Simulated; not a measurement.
# BP (F-43m): H_P, q = −1

One charge state (−1) of a hydrogen on a lattice site in BP (F-43m), run in a cell of 54 host atoms with 1 P taken out and 1 H put in.

Calculated with an electronic-structure code; plane-wave PAW DFT, r2SCAN and PBEsol; relaxation and single points of a defect supercell at fixed charge in a uniform background.

## 1. The starting structure

The cell holds 54 atoms: 27 B, 26 P and 1 H. Cell: a = 9.623 Å, b = 9.623 Å, c = 9.623 Å, α = 60.0°, β = 60.0°, γ = 60.0°. It derives from BP (space group F-43m). Nearest the centre at fractional (0.250, 0.583, 0.583): H10 at 0.00 Å, B35 at 1.96 Å, B29 at 1.96 Å, B17 at 1.96 Å, B33 at 1.96 Å, P28 at 3.21 Å, P14 at 3.21 Å, P6 at 3.21 Å. The cell carries charge −1.

As a file:

```xyz
54
Lattice="0.0000 6.8046 6.8046 6.8046 0.0000 6.8046 6.8046 6.8046 0.0000" Properties=species:S:1:pos:R:3 pbc="T T T"
B     0.0000    0.0000    0.0000
P     3.4023    3.4023    3.4023
B     2.2682    2.2682    0.0000
P     5.6705    5.6705    3.4023
B     4.5364    4.5364    0.0000
P     7.9386    7.9386    3.4023
B     2.2682    0.0000    2.2682
P     5.6705    3.4023    5.6705
B     4.5364    2.2682    2.2682
H     7.9386    5.6705    5.6705
B     6.8046    4.5364    2.2682
P    10.2068    7.9386    5.6705
B     4.5364    0.0000    4.5364
P     7.9386    3.4023    7.9386
B     6.8046    2.2682    4.5364
P    10.2068    5.6705    7.9386
B     9.0727    4.5364    4.5364
P    12.4750    7.9386    7.9386
B     0.0000    2.2682    2.2682
P     3.4023    5.6705    5.6705
B     2.2682    4.5364    2.2682
P     5.6705    7.9386    5.6705
B     4.5364    6.8046    2.2682
P     7.9386   10.2068    5.6705
B     2.2682    2.2682    4.5364
P     5.6705    5.6705    7.9386
B     4.5364    4.5364    4.5364
P     7.9386    7.9386    7.9386
B     6.8046    6.8046    4.5364
P    10.2068   10.2068    7.9386
B     4.5364    2.2682    6.8046
P     7.9386    5.6705   10.2068
B     6.8046    4.5364    6.8046
P    10.2068    7.9386   10.2068
B     9.0727    6.8046    6.8046
P    12.4750   10.2068   10.2068
B     0.0000    4.5364    4.5364
P     3.4023    7.9386    7.9386
B     2.2682    6.8046    4.5364
P     5.6705   10.2068    7.9386
B     4.5364    9.0727    4.5364
P     7.9386   12.4750    7.9386
B     2.2682    4.5364    6.8046
P     5.6705    7.9386   10.2068
B     4.5364    6.8046    6.8046
P     7.9386   10.2068   10.2068
B     6.8046    9.0727    6.8046
P    10.2068   12.4750   10.2068
B     4.5364    4.5364    9.0727
P     7.9386    7.9386   12.4750
B     6.8046    6.8046    9.0727
P    10.2068   10.2068   12.4750
B     9.0727    9.0727    9.0727
P    12.4750   12.4750   12.4750
```

Known beforehand: the electronic dielectric constant, 9.31, and the static one, 9.42, computed on the host (DFPT, PBEsol, on the r2SCAN cell), and a cell off the functional's own equilibrium shifts the ionic part.

The cell's shortest repeat is 9.6 Å.

The run is spin-polarised, with the moment locked to 1 μB.

## 2. Geometry, r2SCAN

Random displacements of about 0.05 Å break the site symmetry at the start, so that the relaxation can reach a distorted minimum if there is one. Forces are taken on a 2×2×2 shifted mesh. The cell holds 1 electron more than the neutral one, with a uniform background that keeps it neutral on the whole. The electron count is odd, so at least one spin is unpaired; this run locks the moment at 1 μB.

Contents of qm1_M1.relax/input.yaml:

```yaml
crystal:
  lattice:
    - [0.0, 2.26818541, 2.26818541]
    - [2.26818541, 0.0, 2.26818541]
    - [2.26818541, 2.26818541, 0.0]
  atoms:
    - { symbol: B, position: [0.0, 0.0, 0.0] }
    - { symbol: P, position: [0.75, 0.75, 0.75] }
  supercell: [3, 3, 3]
  defects: [{ substitution: { at: 9, symbol: H } }]
total_charge: -1
basis:
  ecutwfc: 500
  xc_grid: 2
hamiltonian:
  xc: r2scan
  pseudopotentials: { kind: paw, paw: { folder: soft_1 } }
kpoints:
  mp_grid: { grid: [2, 2, 2], shift: [0.5, 0.5, 0.5] }
magnetization:
  spin_polarized: true
  initial_magnetization: 1
  spin_locking: { lock_magnetization: hard }
scf:
  occupations: { method: fixed }
  max_iter: 80
output:
  forces: true
  charged_corrections: { epsilon: 9.31, static_epsilon: 9.42 }
relax:
  f_tol: 0.02
  max_steps: 80
  random_displacement: { amplitude: 0.05, seed: 3557 }
checkpoint:
  write: "../qm1_M1.relax.run"
  compress: false
  write_wavefunctions: true
  write_every: 100000
```

Run with:

```
$ dft run input.yaml --threads 4 --pin off --max-ram 7536MiB --backend cpu --events-out ev --progress --plain --runs-dir out
```

Numbers of over 12 decimals in the logs are rounded to 6 here.

Output:

```text
[... repeated set-up lines and file paths are left out, and long positions are rounded to six places ...]
Warning: This run holds its total moment fixed (magnetization.spin_locking.lock_magnetization: hard) and mixes its density by anderson or broyden (scf.mixing.algorithm, typed or taken by auto). [...]
Engine: dft, aarch64-unknown-linux-gnu
Pseudopotentials: kind: paw
Pseudopotential: B, paw, valence charge 3, recommended cutoff 500 eV (meta_gga), soft_1/B.paw
Pseudopotential: P, paw, valence charge 5, recommended cutoff 500 eV (meta_gga), soft_1/P.paw
Pseudopotential: H, paw, valence charge 1, recommended cutoff 500 eV (meta_gga), soft_1/H.paw
Functional definition: r2SCAN
  parameter k0 = 0.174
  parameter k1 = 0.065
  parameter a1 = 4.9479
  exchange = r2scan_x(k0 = k0, k1 = k1, a1 = a1)
  correlation = r2scan_c
Crystal: 54 atoms, lattice volume = 630.129 Å³
Basis set: ecut = 500 eV, 16049 PW (Γ), exchange–correlation on 144×144×144 points (8 copies of the dense FFT grid, shifted against one another)
Bands: 161, of which v1, the nominal top of the filled ones, is band 107 counted from 1 (106 counted from 0)
Symmetry: 1 space group operations
k-points: 4 of 8 (time reversal used)
Non-local potential: B, projectors of the file, l = 0: 2, l = 1: 2, l = 2: 1
Non-local potential: P, projectors of the file, l = 0: 2, l = 1: 2, l = 2: 1
Non-local potential: H, projectors of the file, l = 0: 2, l = 1: 1
PAW form: soft (Blöchl's): semilocal exchange-correlation on the pseudo side does not see the compensation charge
PAW frozen core: B, regenerated for the run's functional (the file was generated under x = pbe(κ = 0.804, μ = 0.219515), c = pbe(β = 0.066725))
PAW frozen core: P, regenerated for the run's functional (the file was generated under x = pbe(κ = 0.804, μ = 0.219515), c = pbe(β = 0.066725))
PAW one-centre angular grid: B, 302 points (default); XC on 223 of its mesh's 2233 points in the sphere
PAW one-centre angular grid: P, 302 points (default); XC on 160 Gauss nodes
PAW one-centre angular grid: H, 302 points (default); XC on 160 Gauss nodes
Starting moments: Σ|m| = 1 μB on 54 of 54 sites
Initial wavefunctions: pseudopotential atomic-orbital guess
Functional: x = r2scan, c = r2scan; τ floored in thin density (d = 2e-4 eV/Å³)
SCF iter   1: F=—  HF=-23998.321996 eV  |F-HF|=—  |Δ(HF+E_count)|=         —  Δρ=4.19e-2 (↑4.19e-2 ↓4.15e-2)  dr2=4.64e1  dr2_τ=1.38e0  dr2_m=4.91e-2  M=1.000 μB ∫|m|=1.006 μB  β_m=1.20  ethr=3.10e-3  ⟨swp⟩=5.2  Hψ=4658  notcnv=0  defer=412
preconditioner: auto → Resta (q_TF=auto, 2.277 Å⁻¹)  ε∞=4.5  [insulator: Δε(μ)=0.164 eV  Ē_g=11.579 eV  n_scr=136 (ndim 8)  ℏωp=21.6 eV  f_vac=0.000  ε∞_Penn≈4.5]
spin=Collinear: Resta preconditioning applied to the charge; magnetization (m = ρ↑ − ρ↓) channel mixes plain (no charge-response kernel on spin).
SCF iter   2: F=—  HF=-23992.467130 eV  |F-HF|=—  |Δ(HF+E_count)|=    5.85e0  Δρ=2.89e-2 (↑2.89e-2 ↓2.88e-2)  dr2=2.10e1  dr2_τ=4.56e-2  dr2_m=6.86e-3  M=1.000 μB ∫|m|=1.154 μB  β_m=1.20  ethr=3.10e-3  ⟨swp⟩=2.5  Hψ=2025  notcnv=0  defer=412  κ⁻¹=1.0e0(r=1)
SCF iter   3: F=—  HF=-23989.430980 eV  |F-HF|=—  |Δ(HF+E_count)|=    3.04e0  Δρ=1.04e-2 (↑1.04e-2 ↓1.03e-2)  dr2=2.45e0  dr2_τ=9.81e-3  dr2_m=4.22e-3  M=1.000 μB ∫|m|=1.597 μB  β_m=1.20  ethr=3.10e-3  ⟨swp⟩=2.5  Hψ=1858  notcnv=0  defer=417  κ⁻¹=6.5e-2(r=2)
SCF iter   4: F=—  HF=-23989.373420 eV  |F-HF|=—  |Δ(HF+E_count)|=   5.76e-2  Δρ=5.28e-3 (↑5.28e-3 ↓5.07e-3)  dr2=6.89e-1  dr2_τ=2.26e-3  dr2_m=4.49e-3  M=1.000 μB ∫|m|=1.827 μB  β_m=1.20  ethr=1.15e-3  ⟨swp⟩=3.1  Hψ=1556  notcnv=0  defer=417  κ⁻¹=9.2e-3(r=3)
SCF iter   5: F=—  HF=-23989.396041 eV  |F-HF|=—  |Δ(HF+E_count)|=   2.26e-2  Δρ=1.55e-3 (↑1.55e-3 ↓1.33e-3)  dr2=5.33e-2  dr2_τ=6.11e-4  dr2_m=2.96e-3  M=1.000 μB ∫|m|=2.157 μB  β_m=1.20  ethr=3.24e-4  ⟨swp⟩=4.1  Hψ=1724  notcnv=0  defer=419  κ⁻¹=1.7e-3(r=4)
SCF iter   6: F=—  HF=-23989.416645 eV  |F-HF|=—  |Δ(HF+E_count)|=   2.06e-2  Δρ=1.01e-3 (↑1.01e-3 ↓9.43e-4)  dr2=2.20e-2  dr2_τ=2.37e-4  dr2_m=8.29e-4  M=1.000 μB ∫|m|=2.282 μB  β_m=1.20  ethr=2.50e-5  ⟨swp⟩=3.8  Hψ=1915  notcnv=0  defer=419  κ⁻¹=4.6e-4(r=5)
SCF iter   7: F=—  HF=-23989.424089 eV  |F-HF|=—  |Δ(HF+E_count)|=   7.44e-3  Δρ=5.00e-4 (↑4.87e-4 ↓5.00e-4)  dr2=3.80e-3  dr2_τ=6.41e-5  dr2_m=3.23e-5  M=1.000 μB ∫|m|=2.412 μB  β_m=1.20  ethr=1.03e-5  ⟨swp⟩=4.4  Hψ=1837  notcnv=0  defer=420  κ⁻¹=4.9e-5(r=6)
SCF iter   8: F=—  HF=-23989.425516 eV  |F-HF|=—  |Δ(HF+E_count)|=   1.43e-3  Δρ=2.73e-4 (↑2.73e-4 ↓2.60e-4)  dr2=9.54e-4  dr2_τ=1.59e-5  dr2_m=2.98e-5  M=1.000 μB ∫|m|=2.410 μB  β_m=1.20  ethr=1.78e-6  ⟨swp⟩=2.0  Hψ=1838  notcnv=0  defer=420  κ⁻¹=1.9e-5(r=7)
SCF iter   9: F=—  HF=-23989.426367 eV  |F-HF|=—  |Δ(HF+E_count)|=   8.51e-4  Δρ=8.80e-5 (↑7.98e-5 ↓8.80e-5)  dr2=1.91e-4  dr2_τ=1.17e-6  dr2_m=3.05e-6  M=1.000 μB ∫|m|=2.388 μB  β_m=1.20  ethr=4.48e-7  ⟨swp⟩=3.0  Hψ=1764  notcnv=0  defer=420  κ⁻¹=3.4e-6(r=8)
SCF iter  10: F=—  HF=-23989.426388 eV  |F-HF|=—  |Δ(HF+E_count)|=   2.15e-5  Δρ=4.06e-5 (↑4.06e-5 ↓3.23e-5)  dr2=2.58e-5  dr2_τ=2.21e-7  dr2_m=1.88e-6  M=1.000 μB ∫|m|=2.384 μB  β_m=1.20  ethr=8.95e-8  ⟨swp⟩=2.6  Hψ=1570  notcnv=0  defer=420  κ⁻¹=1.8e-6(r=8)
SCF iter  11: F=—  HF=-23989.426404 eV  |F-HF|=—  |Δ(HF+E_count)|=   1.55e-5  Δρ=1.76e-5 (↑1.56e-5 ↓1.76e-5)  dr2=5.03e-6  dr2_τ=5.37e-8  dr2_m=3.33e-7  M=1.000 μB ∫|m|=2.383 μB  β_m=1.20  ethr=4.69e-9  ⟨swp⟩=5.5  Hψ=3764  notcnv=0  κ⁻¹=2.5e-6(r=8)
SCF iter  12: F=-23989.426408 eV  HF=-23989.426406 eV  |F-HF|=1.25e-6  |Δ(HF+E_count)|=   2.79e-6  Δρ=1.06e-5 (↑9.16e-6 ↓1.06e-5)  dr2=1.60e-6  dr2_τ=2.33e-8  dr2_m=7.93e-8  M=1.000 μB ∫|m|=2.384 μB  ethr=2.36e-9  ⟨swp⟩=4.6  Hψ=3190  notcnv=0
SCF 1 converged in 12 iterations: F = -23989.426408 eV  dr2 = 1.60e-6
  greatest PAW one-centre occupation: 0.766 electrons in one spin orbital (limit 2), on the P atom at site 37 (counted from 0), in its partial waves of l = 0
relax step   1: F+E_penalty+E_count = -23989.42640763 eV  Δ(F+E_penalty+E_count) = +0.000e0 eV  max|allowed force component| = 1.755e0 eV/Å  Δτ_max = 0.0000 Å  (12 SCF iters, dr2 threshold 1.00e-5 eV, accepted)
[... the SCF cycles and remarks between the steps are left out from here to the last step ...]
relax step   2: F+E_penalty+E_count = -23990.82598489 eV  Δ(F+E_penalty+E_count) = -1.400e0 eV  max|allowed force component| = 9.624e-1 eV/Å  Δτ_max = 0.1949 Å  (7 SCF iters, dr2 threshold 1.00e-4 eV, accepted)
[...]
relax step   6: F+E_penalty+E_count = -23992.67251067 eV  Δ(F+E_penalty+E_count) = -3.197e-1 eV  max|allowed force component| = 6.674e-1 eV/Å  Δτ_max = 0.1948 Å  (7 SCF iters, dr2 threshold 1.00e-4 eV, accepted)
relax step   7: F+E_penalty+E_count = -23992.78262998 eV  Δ(F+E_penalty+E_count) = -1.101e-1 eV  max|allowed force component| = 1.756e-1 eV/Å  Δτ_max = 0.1847 Å  (7 SCF iters, dr2 threshold 6.02e-5 eV, accepted)
relax step   8: F+E_penalty+E_count = -23992.79025613 eV  Δ(F+E_penalty+E_count) = -7.626e-3 eV  max|allowed force component| = 6.570e-2 eV/Å  Δτ_max = 0.0566 Å  (7 SCF iters, dr2 threshold 2.14e-6 eV, accepted)
relax step   9: F+E_penalty+E_count = -23992.79161712 eV  Δ(F+E_penalty+E_count) = -1.361e-3 eV  max|allowed force component| = 5.441e-2 eV/Å  Δτ_max = 0.0223 Å  (9 SCF iters, accepted)
relax step  10: F+E_penalty+E_count = -23992.79211813 eV  Δ(F+E_penalty+E_count) = -5.010e-4 eV  max|allowed force component| = 3.054e-3 eV/Å  Δτ_max = 0.0076 Å  (7 SCF iters, dr2 threshold 4.14e-7 eV, accepted)
iter 1 solved again at ethr=1.63e-11 eV; its pass at ethr=3.10e-3 eV (dr2=3.47e-8 eV) is discarded
SCF iter   1: F=—  HF=-23992.792118 eV  |F-HF|=—  |Δ(HF+E_count)|=         —  Δρ=1.31e-6 (↑1.31e-6 ↓1.30e-6)  dr2=3.46e-8  dr2_τ=1.87e-10  dr2_m=2.25e-10  M=1.000 μB ∫|m|=2.724 μB  β_m=1.20  ethr=1.63e-11  ⟨swp⟩=1.0  Hψ=3040  notcnv=0  defer=382
SCF iter   2: F=-23992.792118 eV  HF=-23992.792118 eV  |F-HF|=8.43e-9  |Δ(HF+E_count)|=   6.58e-9  Δρ=9.80e-7 (↑9.80e-7 ↓9.75e-7)  dr2=1.92e-8  dr2_τ=9.53e-11  dr2_m=8.85e-12  M=1.000 μB ∫|m|=2.724 μB  ethr=1.63e-11  ⟨swp⟩=3.0  Hψ=2448  notcnv=0
SCF 11 converged in 2 iterations: F = -23992.792118 eV  dr2 = 1.92e-8
relax step  11: F+E_penalty+E_count = -23992.79211813 eV  Δ(F+E_penalty+E_count) = -3.722e-9 eV  max|allowed force component| = 3.051e-3 eV/Å  Δτ_max = 0.0000 Å  (2 SCF iters, accepted)
NSCF: frozen V_eff on 4 k-points
the band table was solved once a step of the walk had ended and its energy, with any forces and stress, was formed, with the checks that follow a solve (7927 applications of the Hamiltonian). They found nothing against the state; [...]
iter 1 solved again at ethr=8.97e-12 eV; its pass at ethr=3.10e-3 eV (dr2=1.91e-8 eV) is discarded
SCF iter   1: F=—  HF=-23992.792118 eV  |F-HF|=—  |Δ(HF+E_count)|=         —  Δρ=9.79e-7 (↑9.79e-7 ↓9.73e-7)  dr2=1.91e-8  dr2_τ=9.51e-11  dr2_m=9.11e-12  M=1.000 μB ∫|m|=2.724 μB  β_m=1.20  ethr=8.97e-12  ⟨swp⟩=1.0  Hψ=3600  notcnv=0
SCF iter   2: F=-23992.792118 eV  HF=-23992.792118 eV  |F-HF|=5.76e-9  |Δ(HF+E_count)|=   4.15e-9  Δρ=7.47e-7 (↑7.47e-7 ↓7.44e-7)  dr2=1.11e-8  dr2_τ=5.40e-11  dr2_m=1.00e-12  M=1.000 μB ∫|m|=2.724 μB  ethr=8.95e-12  ⟨swp⟩=3.0  Hψ=2184  notcnv=0
SCF 12 converged in 2 iterations: F = -23992.792118 eV  dr2 = 1.11e-8
NSCF: frozen V_eff on 4 k-points
the band table was solved once a step of the walk had ended and its energy, with any forces and stress, was formed, with the checks that follow a solve (4848 applications of the Hamiltonian). They found nothing against the state; [...]
SCF converged after 2 iterations
Stability not checked: this state was not tested for a lower state beside it, because the mixer in use, unlike msr1, does not test its closes by its own steps (another_mixer; see scf.mixing.algorithm and scf.lower_state_search)
Magnetization: 1.0000 μB (107.0000 up, 106.0000 down)
Absolute magnetization: 2.7330 μB (∫|ρ↑−ρ↓|, with the PAW one-centre terms)
Spin contamination: 0.6822 ħ² per cell (⟨S²⟩ above its minimum at these occupations)
Per-site moments (μB) at R_I (Å): [(0.00300252, 0.810650), (1.3117144699318964e-5, 0.811109), (0.00058911, 0.808770), [... 51 left out ...]
Free energy (F): -23992.792118 eV
Harris-Foulkes:  -23992.792118 eV  (|F-HF|=5.76e-9)
Internal energy: -23992.792118 eV  (E = F + TS)
E sigma→0 (E₀):  -23992.792118 eV
Fermi energy:    10.034879 (↑ 10.034879, ↓ 9.245663) eV
--- Per-component energies (eV) ---
  E_band       = 444.838880
  E_kinetic    = 3218.162509
  E_local      = -1795.167485  (includes V_loc(G=0)·N_el)
  E_nonlocal   = 1022.254360
  E_hartree    = 519.866819
  E_xc         = -2689.821980
  E_vxc        = -2901.819737  (∫ρ·V_xc dr)
  E_paw        = -16867.487556  (= ΣΔE_a)
  E_vpaw       = -270.174140  (= ΣTr[D̂ρ^β])
  E_aug_tail   = -0.000073  (compensation charges beyond the density's cutoff)
  E_vtau       = 131.850095  (kinetic-family band-sum trace: ∫τ·v_τ [+ j·A + Jᵃ·Aᵃ] dr)
  E_ewald      = -7397.738873
  E_core_change = -2.859838  (= ΣΔE_core)
  E_smearing   = -0.000000  (= −TS)
  E_closure    = 0.000000  (closes the sum)
  E_deformation_potential = -15.909525  (in the stress; not in F)
  Σ components = -23992.792118   (vs F -23992.792118, Δ=0.00e0)
--- Forces (eV/Å), atoms counted from 1 ---
  atom   1  B      0.00002289    -0.00049231     0.00063278
  atom   2  P     -0.00030731     0.00052006    -0.00063167
  [... 5 atoms left out ...]
  atom   8  P     -0.00072835    -0.00037036     0.00078442
  [... 1 atom left out ...]
  atom  10  H      0.00044626     0.00099630     0.00087394
  [... 3 atoms left out ...]
  atom  14  P     -0.00057533     0.00056319     0.00126616
  [... 1 atom left out ...]
  atom  16  P     -0.00011113     0.00053809     0.00171988
  atom  17  B     -0.00281658     0.00178556     0.00111663
  [... 4 atoms left out ...]
  atom  22  P     -0.00254473     0.00305357     0.00237925
  [... 3 atoms left out ...]
  atom  26  P      0.00036480    -0.00014115     0.00114201
  [... 2 atoms left out ...]
  atom  29  B      0.00182320    -0.00255203     0.00028743
  [... 3 atoms left out ...]
  atom  33  B      0.00006066    -0.00022750    -0.00092702
  [... 1 atom left out ...]
  atom  35  B      0.00131285     0.00037138    -0.00109438
  [... 19 atoms left out ...]
  max |Σ_I F_I| component: 6.52e-3 eV/Å
--- Charged-cell corrections in eV (Makov–Payne, q = -1.000 e, ε = 9.420) ---
  F (periodic)     = -23992.792118  (uncorrected; the corrections below are reported, never added to it)
  E_corr1          = +0.257494  (monopole, q²α_M/2εL)
  F Makov-Payne    = -23992.534624  (F + E_corr1; no measured alignment; for a localised charge, not one spread in a band: unchecked)
  no potential alignment in this run, which stands beside a crystal: run the host's input off dft write-host-input, and read the two finished runs by dft place-levels (neither reads a slab, a wire or a sheet, whose cell leaves a vacuum)
--- Band table (eV; the first three rows and the last of 8) ---
  k-point 0 ↑: bands = ["-7.2475", "-6.2262", "-5.6139", "-5.6017", [... 153 left out ...] "15.4607", "15.4689", "15.6953", "15.7409"]
  k-point 1 ↑: bands = ["-6.9133", "-6.5611", "-6.2238", "-5.9306", [... 153 left out ...] "15.2802", "15.3994", "15.5280", "15.5538"]
  [... further k-points left out ...]
--- Relaxed structure (11 steps of the walk, 11 accepted, 0 SCFs on fresh bases) ---
  F+E_penalty+E_count = -23992.79211813 eV   max|allowed force component| = 3.051e-3 eV/Å
  atoms:
    - { symbol: B, position: [-0.000926, -0.000185, 0.000533] }
    - { symbol: P, position: [0.249119, 0.248820, 0.250342] }
    [... 5 atoms left out ...]
    - { symbol: P, position: [0.248699, 0.582705, 0.251689] }
    [... 1 atom left out ...]
    - { symbol: H, position: [0.282108, 0.616161, 0.622963] }
    [... 3 atoms left out ...]
    - { symbol: P, position: [0.248549, 0.913099, 0.253645] }
    [... 1 atom left out ...]
    - { symbol: P, position: [0.249667, 0.914624, 0.585361] }
    - { symbol: B, position: [-0.022060, 0.673953, 0.672414] }
    [... 4 atoms left out ...]
    - { symbol: P, position: [0.580670, 0.250919, 0.583883] }
    [... 3 atoms left out ...]
    - { symbol: P, position: [0.579093, 0.582554, 0.253643] }
    [... 2 atoms left out ...]
    - { symbol: B, position: [0.339946, 0.311971, 0.672403] }
    [... 3 atoms left out ...]
    - { symbol: B, position: [0.336882, 0.670884, 0.315983] }
    [... 1 atom left out ...]
    - { symbol: B, position: [0.333843, 0.667851, 0.670856] }
    [... 19 atoms left out ...]
```

It took 9.4 min on 4 threads of Arm Neoverse V1, shared host; peak memory 3.5 GiB.

Step by step:

```
step  energy less that of the first step (eV)  largest force component (eV/Å)
   1                                   0.0000                          1.7553
   2                                  -1.3996                          0.9624
   3                                  -2.0043                          0.5303
   4                                  -2.3642                          1.5406
   5                                  -2.9264                          1.8152
   6                                  -3.2461                          0.6674
   7                                  -3.3562                          0.1756
   8                                  -3.3638                          0.0657
   9                                  -3.3652                          0.0544
  10                                  -3.3657                          0.0031
  11                                  -3.3657                          0.0031
```

The atoms that moved most (Å, from the sites as typed, ahead of the random displacement, the mean shift of all atoms taken out):

```
atom      dx      dy      dz  length
 H10   0.483   0.483   0.445   0.815
 B17   0.079  -0.116  -0.098   0.171
 B29  -0.116   0.079  -0.098   0.171
 B33  -0.099  -0.099   0.056   0.151
 B35   0.027   0.027   0.014   0.041
 P14  -0.009   0.010  -0.031   0.034
 P26   0.010  -0.009  -0.031   0.034
  P6  -0.013  -0.026   0.015   0.033
```

The largest force component ends at 0.0031 eV/Å, within the tolerance of 0.02 eV/Å. The energy fell by 3.37 eV, counted from the randomly displaced start.

Neighbours of H10 at the end:

```
atom  distance (Å)
 B35         1.189
 B17         2.519
 B29         2.519
 B33         2.539
 P12         2.557
 P16         2.580
 P28         2.580
 P48         3.259
  P6         3.259
 P52         3.300
 P22         3.300
 P14         3.312
 P26         3.312
```

Among the atoms that came to bonding distance: B35–H10 1.19 Å (from 1.96).

[end of part 1 of 3]

[Logs are printed without paths, hosts, clocks, repeated set-up lines and the standing remarks that a program may print on its own settings, such as how far it seeks lower states.]

[Hosts, paths, dates, database ids (printed as entryN), source tags and the programs' standing remarks are cut or masked in the printed files.]

[A defect's name tells the site on which it was built; relaxed atoms can leave that site.]

[For some hosts the program warned that the k-mesh of the response run may be too coarse for force constants and the static dielectric constant; such warnings are not shown here.]
